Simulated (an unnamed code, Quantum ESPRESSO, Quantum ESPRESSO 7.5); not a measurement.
# Band offsets of the Si/ZnS(110) superlattice, 5 + 5 layers, a = 5.351 Å

Wanted: the band alignment of the Si/ZnS(110) superlattice, 5 + 5 layers, a = 5.351 Å.

Program: Quantum ESPRESSO 7.5. Level of theory: plane-wave DFT, LDA, GBRV ultrasoft pseudopotentials (cross-check by the unnamed code with PAW datasets). Results are calculated unless marked as measured.

Experimental background.

“InterMat: Accelerating Band Offset Prediction in Semiconductor Interfaces with DFT and Deep Learning” (2024, arxiv:2401.02021) quotes from earlier work for Si/ZnS (heterojunction): valence-band offset (size of the offset at Si/ZnS) 1.52 eV.

### Step 1. The structure

The cell holds 20 atoms: 10 Si, 5 Zn and 5 S. Cell: a = 5.351 Å, b = 3.784 Å, c = 18.919 Å, α = 90.0°, β = 90.0°, γ = 90.0°. Regions: Si, 10 atoms (10 Si); ZnS, 10 atoms (5 Zn and 5 S). The structure's axis is c.

### Step 2. The superlattice in the unnamed code, atoms held

The atoms stay on the ideal cubic sites, so that each half of the superlattice is the very crystal whose bulk edges are computed below.

Contents of input.yaml:

```yaml
crystal:
  lattice:
    - [5.351, 0.0, 0.0]
    - [0.0, 3.7837283861, 0.0]
    - [0.0, 0.0, 18.9186419306]
  atoms:
    - { symbol: Si, position: [0.0, 0.0, 0.0] }
    - { symbol: Si, position: [0.25, 0.5, 0.0] }
    - { symbol: Si, position: [0.5, 0.5, 0.1] }
    - { symbol: Si, position: [0.75, 0.0, 0.1] }
    - { symbol: Si, position: [0.0, 0.0, 0.2] }
    - { symbol: Si, position: [0.25, 0.5, 0.2] }
    - { symbol: Si, position: [0.5, 0.5, 0.3] }
    - { symbol: Si, position: [0.75, 0.0, 0.3] }
    - { symbol: Si, position: [0.0, 0.0, 0.4] }
    - { symbol: Si, position: [0.25, 0.5, 0.4] }
    - { symbol: Zn, position: [0.5, 0.5, 0.5] }
    - { symbol: S, position: [0.75, 0.0, 0.5] }
    - { symbol: Zn, position: [0.0, 0.0, 0.6] }
    - { symbol: S, position: [0.25, 0.5, 0.6] }
    - { symbol: Zn, position: [0.5, 0.5, 0.7] }
    - { symbol: S, position: [0.75, 0.0, 0.7] }
    - { symbol: Zn, position: [0.0, 0.0, 0.8] }
    - { symbol: S, position: [0.25, 0.5, 0.8] }
    - { symbol: Zn, position: [0.5, 0.5, 0.9] }
    - { symbol: S, position: [0.75, 0.0, 0.9] }
kpoints:
  mp_grid: { grid: [6, 8, 1] }
hamiltonian:
  xc: lda
scf:
  occupations: { method: fermi_dirac, width: 0.02 }
  convergence: { dr2_threshold: 1.0e-08 }
output:
  eigenvalues: true
  write_potential: true
  write_density: true
  volumetric_format: npy
checkpoint:
  write: relax.run
  compress: false
  write_wavefunctions: false
```

On the command line:

```
$ dft run input.yaml --threads 4 --pin off --max-ram 8192MiB --backend cpu --events-out ev --progress --plain --runs-dir out
```

Numbers of over 12 decimals in the logs are rounded to 6 here.

Output:

```text
Engine: dft, x86_64-unknown-linux-gnu
Pseudopotentials: kind: paw
Pseudopotential: Si, paw, valence charge 4, recommended cutoff 420 eV (normal), Si.paw
Pseudopotential: Zn, paw, valence charge 12, recommended cutoff 420 eV (normal), Zn.paw
Pseudopotential: S, paw, valence charge 6, recommended cutoff 420 eV (normal), S.paw
Functional definition: SPW92
  exchange = slater_x
  correlation = pw_c
Crystal: 20 atoms, lattice volume = 383.041 Å³
Basis set: ecut = 420 eV, 7471 PW (Γ)
Bands: 85, of which v1, the nominal top of the filled ones, is band 65 counted from 1 (64 counted from 0)
Symmetry: 4 space group operations
Space group: Pmm2 (ITA 25), of the structure as read, at distance tolerance 7.3e-5 Å
k-points: 20 of 48 (time reversal used)
Non-local potential: Si, projectors of the file, l = 0: 2, l = 1: 2, l = 2: 2
Non-local potential: Zn, projectors of the file, l = 0: 2, l = 1: 2, l = 2: 3, l = 3: 1
Non-local potential: S, projectors of the file, l = 0: 2, l = 1: 2, l = 2: 2
PAW form: soft (Blöchl's): semilocal exchange-correlation on the pseudo side does not see the compensation charge
PAW frozen core: Si, regenerated for the run's functional, and the local potential with it (the file was generated under x = pbe(κ = 0.804, μ = 0.219515), c = pbe(β = 0.066725))
PAW frozen core: Zn, regenerated for the run's functional, and the local potential with it (the file was generated under x = pbe(κ = 0.804, μ = 0.219515), c = pbe(β = 0.066725))
PAW frozen core: S, regenerated for the run's functional, and the local potential with it (the file was generated under x = pbe(κ = 0.804, μ = 0.219515), c = pbe(β = 0.066725))
PAW one-centre angular grid: Si, 110 points (default); XC on 64 Gauss nodes
PAW one-centre angular grid: Zn, 590 points (default); XC on 64 Gauss nodes
PAW one-centre angular grid: S, 110 points (default); XC on 64 Gauss nodes
Initial density: superposition of atomic densities (neutral atoms: chi_scale 0, normalization atom), corrected by the library's trained network
Initial wavefunctions: pseudopotential atomic-orbital guess
Functional: x = slater, c = lda
SCF iter   1: F=—  HF=-26672.245152 eV  |F-HF|=—  |Δ(HF+E_count)|=         —  Δρ=5.69e-3  dr2=2.42e-1  ethr=1.77e-3  ⟨swp⟩=7.2  Hψ=7828  notcnv=0  defer=96
preconditioner: auto → Resta (q_TF=auto, 2.279 Å⁻¹)  ε∞=6.1  [insulator: Δε(μ)=0.719 eV  Ē_g=9.613 eV  σ=0.020 eV  W_gap=1.00  n_scr=80 (ndim 8)  ℏωp=21.6 eV  f_vac=0.000  D(μ)=0.00/eV (n_scr^D=0)  ε∞_Penn≈6.1]
SCF iter   2: F=—  HF=-26672.208322 eV  |F-HF|=—  |Δ(HF+E_count)|=   3.68e-2  Δρ=2.67e-3  dr2=3.50e-2  ethr=1.86e-4  ⟨swp⟩=1.9  Hψ=2078  notcnv=0  defer=253
SCF iter   3: F=—  HF=-26672.201620 eV  |F-HF|=—  |Δ(HF+E_count)|=   6.70e-3  Δρ=1.77e-3  dr2=6.60e-3  ethr=2.70e-5  ⟨swp⟩=2.1  Hψ=2645  notcnv=0  defer=277
SCF iter   4: F=—  HF=-26672.198812 eV  |F-HF|=—  |Δ(HF+E_count)|=   2.81e-3  Δρ=4.70e-4  dr2=8.05e-4  ethr=5.08e-6  ⟨swp⟩=2.0  Hψ=2633  notcnv=0  defer=277
SCF iter   5: F=—  HF=-26672.198557 eV  |F-HF|=—  |Δ(HF+E_count)|=   2.56e-4  Δρ=1.33e-4  dr2=6.68e-5  ethr=6.19e-7  ⟨swp⟩=2.0  Hψ=2521  notcnv=0  defer=277
SCF iter   6: F=—  HF=-26672.198567 eV  |F-HF|=—  |Δ(HF+E_count)|=   1.07e-5  Δρ=7.13e-5  dr2=1.40e-5  ethr=5.14e-8  ⟨swp⟩=2.0  Hψ=2528  notcnv=0  defer=277
SCF iter   7: F=—  HF=-26672.198560 eV  |F-HF|=—  |Δ(HF+E_count)|=   7.21e-6  Δρ=2.69e-5  dr2=2.42e-6  ethr=1.08e-8  ⟨swp⟩=2.0  Hψ=2540  notcnv=0  defer=277
SCF iter   8: F=—  HF=-26672.198362 eV  |F-HF|=—  |Δ(HF+E_count)|=   1.98e-4  Δρ=6.33e-6  dr2=1.60e-7  ethr=1.86e-9  ⟨swp⟩=2.1  Hψ=2493  notcnv=0  defer=277
SCF iter   9: F=-26672.198362 eV  HF=-26672.198362 eV  |F-HF|=2.83e-9  |Δ(HF+E_count)|=   2.75e-8  Δρ=1.40e-6  dr2=7.54e-9  ethr=7.69e-12  ⟨swp⟩=10.8  Hψ=8580  notcnv=0
SCF 1 converged in 9 iterations: F = -26672.198362 eV  dr2 = 7.54e-9
  greatest PAW one-centre occupation: 0.983 electrons in one spin orbital (limit 2), on the Zn atom at site 16 (counted from 0), in its partial waves of l = 2
SCF converged after 9 iterations
Free energy (F): -26672.198362 eV
Harris-Foulkes:  -26672.198362 eV  (|F-HF|=2.83e-9)
Internal energy: -26672.198362 eV  (E = F + TS)
E sigma→0 (E₀):  -26672.198362 eV
Fermi energy:    7.147620 eV
--- Per-component energies (eV) ---
  E_band       = 54.899938
  E_kinetic    = 1609.009734
  E_local      = -19622.315070  (includes V_loc(G=0)·N_el)
  E_nonlocal   = 3498.985495
  E_hartree    = 8896.360421
  E_xc         = -1712.703657
  E_vxc        = -1184.830770  (∫ρ·V_xc dr)
  E_paw        = -16482.558173  (= ΣΔE_a)
  E_vpaw       = -2038.669954  (= ΣTr[D̂ρ^β])
  E_aug_tail   = -0.001767  (compensation charges beyond the density's cutoff)
  E_ewald      = -2868.370347
  E_core_change = 9.395002  (= ΣΔE_core)
  E_smearing   = -0.000000  (= −TS)
  E_closure    = 0.000000  (closes the sum)
  Σ components = -26672.198362   (vs F -26672.198362, Δ=0.00e0)
--- Band table (eV; the first three rows and the last of 20) ---
  k-point 0: bands = [... 61 lower, 6.4282, 6.6643, 6.7345, 6.7683, 7.5542, 7.7692, 8.1268, 8.3641, ... 16 higher]
  k-point 1: bands = [... 61 lower, 5.6445, 5.7597, 6.3561, 6.7253, 7.8571, 8.6201, 8.7806, 9.0299, ... 16 higher]
  k-point 2: bands = [... 61 lower, 4.9196, 4.9835, 5.6763, 6.5183, 7.9468, 8.2037, 8.4692, 8.9480, ... 16 higher]
  k-point 19: bands = [... 61 lower, 4.9163, 5.2228, 5.7047, 6.1513, 7.8564, 8.8818, 8.9688, 9.6033, ... 16 higher]
```

Wall time 17 s (4 threads of Intel Xeon Platinum 8223CL at 3.00GHz (Skylake/Cascade Lake), shared host); peak memory 1.2 GiB; 66 s of CPU time.

Read from the output:

| Property | Result |
| --- | --- |
| free energy | -26672.1984 eV |
| Fermi energy | 7.148 eV |
| gap by band count | 0.7555 eV |
| symmetry operations | 4 |

### Step 3. SCF with pw.x of bulk Si

Each bulk is run alone at the common lattice constant, to place its band edges against its own mean potential.

Level of this step: plane-wave DFT, LDA, GBRV ultrasoft pseudopotentials (Quantum ESPRESSO 7.5).

System of this step: Si, diamond at a = 5.351 Å. The structure is cubic, space group Fd-3m (No. 227). Conventional cell: a = 5.351 Å, b = 5.351 Å, c = 5.351 Å, α = 90.00°, β = 90.00°, γ = 90.00°. Nearest to Si lie 4 Si at 2.32 Å.

Contents of a.in:

```
&control
  prefix = 'a'
  outdir = './out'
  pseudo_dir = './pseudo'
  calculation = 'scf'
  tprnfor = .true.
/
&system
  ibrav = 0
  nat = 4
  ntyp = 1
  ecutwfc = 40
  ecutrho = 200
  occupations = 'smearing'
  smearing = 'fd'
  degauss = 0.002
/
&electrons
  conv_thr = 1e-07
  mixing_beta = 0.5
  electron_maxstep = 120
/
ATOMIC_SPECIES
  Si  28.0850  si_lda_v1.uspp.F.UPF
CELL_PARAMETERS angstrom
  5.35100000000000 0.00000000000000 0.00000000000000
  0.00000000000000 3.78372838612922 0.00000000000000
  0.00000000000000 0.00000000000000 3.78372838612922
ATOMIC_POSITIONS crystal
  Si  0.000000000000 0.000000000000 0.000000000000
  Si  0.250000000000 0.500000000000 0.000000000000
  Si  0.500000000000 0.500000000000 0.500000000000
  Si  0.750000000000 0.000000000000 0.500000000000
K_POINTS automatic
  6 8 8 0 0 0
```

On the command line:

```
$ OMP_NUM_THREADS=1 mpirun -n 4 pw.x -nk 4 -in a.in > a.out
```

Output:

```text
Program PWSCF v.7.5 starts
[citation notice left out]

     Parallel version (MPI & OpenMP), running on       4 processor cores
     Number of MPI processes:                 4
     Threads/MPI process:                     1

     MPI processes distributed on     1 nodes
[...]
Current dimensions of program PWSCF are:
     Max number of different atomic species (ntypx) = 10
     Max number of k-points (npk) =  40000
     Max angular momentum in pseudopotentials (lmaxx) =  4
     Found identity + ( -0.5000 -0.5000 -0.5000) symmetry
     This is a supercell, fractional translations are disabled
     Message from routine setup:
     using ibrav=0 with symmetry is DISCOURAGED, use correct ibrav instead

     K-points division:     npool     =       4
     Subspace diagonalization in iterative solution of the eigenvalue problem:
     a serial algorithm will be used

     G-vector sticks info
     --------------------
     sticks:   dense  smooth     PW     G-vecs:    dense   smooth      PW
     Sum        1153     921    277                24729    17705    2983

     Using Slab Decomposition

     bravais-lattice index     =            0
     lattice parameter (alat)  =      10.1119  a.u.
     unit-cell volume          =     516.9773 (a.u.)^3
     number of atoms/cell      =            4
     number of atomic types    =            1
     number of electrons       =        16.00
     number of Kohn-Sham states=           12
     kinetic-energy cutoff     =      40.0000  Ry
     charge density cutoff     =     200.0000  Ry
     scf convergence threshold =      1.0E-07
     mixing beta               =       0.5000
     number of iterations used =            8  plain     mixing
     Exchange-correlation= SLA  PZ   NOGX NOGC
                           (   1   1   0   0   0   0   0)

     celldm(1)=  10.111924  celldm(2)=   0.000000  celldm(3)=   0.000000
     celldm(4)=   0.000000  celldm(5)=   0.000000  celldm(6)=   0.000000

     crystal axes: (cart. coord. in units of alat)
               a(1) = (   1.000000   0.000000   0.000000 )
               a(2) = (   0.000000   0.707107   0.000000 )
               a(3) = (   0.000000   0.000000   0.707107 )

     reciprocal axes: (cart. coord. in units 2 pi/alat)
               b(1) = (  1.000000  0.000000  0.000000 )
               b(2) = (  0.000000  1.414214  0.000000 )
               b(3) = (  0.000000  0.000000  1.414214 )

     PseudoPot. # 1 for Si read from file:
     ./pseudo/si_lda_v1.uspp.F.UPF
     Pseudo is Ultrasoft + core correction, Zval =  4.0
     Generated by new atomic code, or converted to UPF format
     Using radial grid of  899 points,  6 beta functions with:
                l(1) =   0
                l(2) =   0
                l(3) =   1
                l(4) =   1
                l(5) =   2
                l(6) =   2
     Q(r) pseudized with  8 coefficients,  rinner =    0.900   0.900   0.900
                                                       0.900   0.900

     atomic species   valence    mass     pseudopotential
     Si                4.00    28.08500     Si( 1.00)

      8 Sym. Ops. (no inversion) found

   Cartesian axes

     site n.     atom                  positions (alat units)
         1        Si     tau(   1) = (   0.0000000   0.0000000   0.0000000  )
         2        Si     tau(   2) = (   0.2500000   0.3535534   0.0000000  )
         3        Si     tau(   3) = (   0.5000000   0.3535534   0.3535534  )
         4        Si     tau(   4) = (   0.7500000   0.0000000   0.3535534  )

     number of k points=    60  Fermi-Dirac smearing, width (Ry)=  0.0020
                       cart. coord. in units 2pi/alat
        k(    1) = (   0.0000000   0.0000000   0.0000000), wk =   0.0052083
        k(    2) = (   0.0000000   0.0000000   0.1767767), wk =   0.0208333
        k(    3) = (   0.0000000   0.0000000   0.3535534), wk =   0.0208333
        k(    4) = (   0.0000000   0.0000000   0.5303301), wk =   0.0208333
        k(    5) = (   0.0000000   0.0000000  -0.7071068), wk =   0.0104167
        k(    6) = (   0.0000000   0.1767767   0.1767767), wk =   0.0208333
        k(    7) = (   0.0000000   0.1767767   0.3535534), wk =   0.0416667
        k(    8) = (   0.0000000   0.1767767   0.5303301), wk =   0.0416667
        k(    9) = (   0.0000000   0.1767767  -0.7071068), wk =   0.0208333
        k(   10) = (   0.0000000   0.3535534   0.3535534), wk =   0.0208333
[...]
k(   60) = (  -0.5000000  -0.7071068  -0.7071068), wk =   0.0052083

     Dense  grid:    24729 G-vectors     FFT dimensions: (  45,  36,  36)

     Smooth grid:    17705 G-vectors     FFT dimensions: (  45,  30,  30)

     Initial potential from superposition of free atoms

     starting charge      15.9976, renormalised to      16.0000
     Starting wfcs are   16 randomized atomic wfcs

     Self-consistent Calculation

     iteration #  1     ecut=    40.00 Ry     beta= 0.50
     Davidson diagonalization with overlap
     ethr =  1.00E-02,  avg # of iterations =  3.4

     Threshold (ethr) on eigenvalues was too large:
     Diagonalizing with lowered threshold

     Davidson diagonalization with overlap
     ethr =  7.30E-04,  avg # of iterations =  1.6

     total energy              =     -38.51963070 Ry
     estimated scf accuracy    <       0.12429454 Ry

     iteration #  2     ecut=    40.00 Ry     beta= 0.50
[...]
total energy              =     -38.51788787 Ry
     estimated scf accuracy    <       0.01904680 Ry

     iteration #  3     ecut=    40.00 Ry     beta= 0.50
[...]
total energy              =     -38.51946624 Ry
     estimated scf accuracy    <       0.00040088 Ry

     iteration #  4     ecut=    40.00 Ry     beta= 0.50
[...]
total energy              =     -38.51967980 Ry
     estimated scf accuracy    <       0.00003519 Ry

     iteration #  5     ecut=    40.00 Ry     beta= 0.50
[...]
total energy              =     -38.51969390 Ry
     estimated scf accuracy    <       0.00000067 Ry

     iteration #  6     ecut=    40.00 Ry     beta= 0.50
[...]
total energy              =     -38.51969421 Ry
     estimated scf accuracy    <       0.00000022 Ry

     iteration #  7     ecut=    40.00 Ry     beta= 0.50
[...]
End of self-consistent calculation

          k = 0.0000 0.0000 0.0000 (  2173 PWs)   bands (ev):

    -5.7939  -1.4891  -1.4891   3.5070   3.5070   6.4783   6.4785   6.4785
     7.0030   7.0030   9.0247   9.0248

          k = 0.0000 0.0000 0.1768 (  2227 PWs)   bands (ev):

    -5.6523  -1.5513  -1.3376   2.7666   3.6207   5.4232   5.9176   6.4156
     7.1357   8.2082   9.1691   9.2771

          k = 0.0000 0.0000 0.3536 (  2228 PWs)   bands (ev):

    -5.2325  -1.8943  -0.8847   1.9364   3.7592   3.9523   4.7561   6.1825
     7.5249   9.6010   9.6038   9.8344

          k = 0.0000 0.0000 0.5303 (  2208 PWs)   bands (ev):

    -4.5539  -2.6841  -0.1348   1.9006   2.2131   3.5423   4.4692   5.7226
     8.1357   9.4758  10.3176  10.6141

          k = 0.0000 0.0000-0.7071 (  2234 PWs)   bands (ev):

    -3.6639  -3.6639   0.9032   0.9032   2.5275   2.5275   5.1008   5.1009
     8.8718   8.8718  11.3129  11.3129

          k = 0.0000 0.1768 0.1768 (  2222 PWs)   bands (ev):

    -5.5106  -1.4003  -1.4003   2.8846   2.8846   5.1659   5.6277   5.6278
     8.3336   8.3336   8.4275  10.2156

[...]
the Fermi energy is     6.6804 ev

!    total energy              =     -38.51969423 Ry
     estimated scf accuracy    <          2.2E-09 Ry
     smearing contrib. (-TS)   =      -0.00000037 Ry
     internal energy E=F+TS    =     -38.51969386 Ry

     The total energy is F=E-TS. E is the sum of the following terms:
     one-electron contribution =      10.77233687 Ry
     hartree contribution      =       2.15306510 Ry
     xc contribution           =     -17.35118273 Ry
     ewald contribution        =     -34.09391310 Ry

     convergence has been achieved in   7 iterations

     Forces acting on atoms (cartesian axes, Ry/au):

     atom    1 type  1   force =     0.00000000    0.00000000    0.00000000
     atom    2 type  1   force =     0.00000582    0.00000000    0.00000000
     atom    3 type  1   force =     0.00000000    0.00000000    0.00000000
     atom    4 type  1   force =    -0.00000582    0.00000000    0.00000000

     Total force =     0.000008     Total SCF correction =     0.000006
     SCF correction compared to forces is large: reduce conv_thr to get better values

[...]
=------------------------------------------------------------------------------=
   JOB DONE.
=------------------------------------------------------------------------------=
```

This step gave:

| Property | Result |
| --- | --- |
| free energy | -524.0871 eV |
| Fermi energy | 6.680 eV |

The run needed 7 iterations to bring the estimated error under 1e-07 Ry.

(Part 1 of 7 ends here.)

[Logs are printed without paths, hosts, clocks, repeated set-up lines and the standing remarks that a program may print on its own settings, such as how far it seeks lower states.]

[Hosts, paths, dates, database ids (printed as entryN), source tags and the programs' standing remarks are cut or masked in the printed files.]

[Maps of the electrostatic potential energy from the unnamed code leave out the sawtooth potential of an applied field or a dipole correction, so their vacuum need not be flat; planar profiles and work functions include it.]
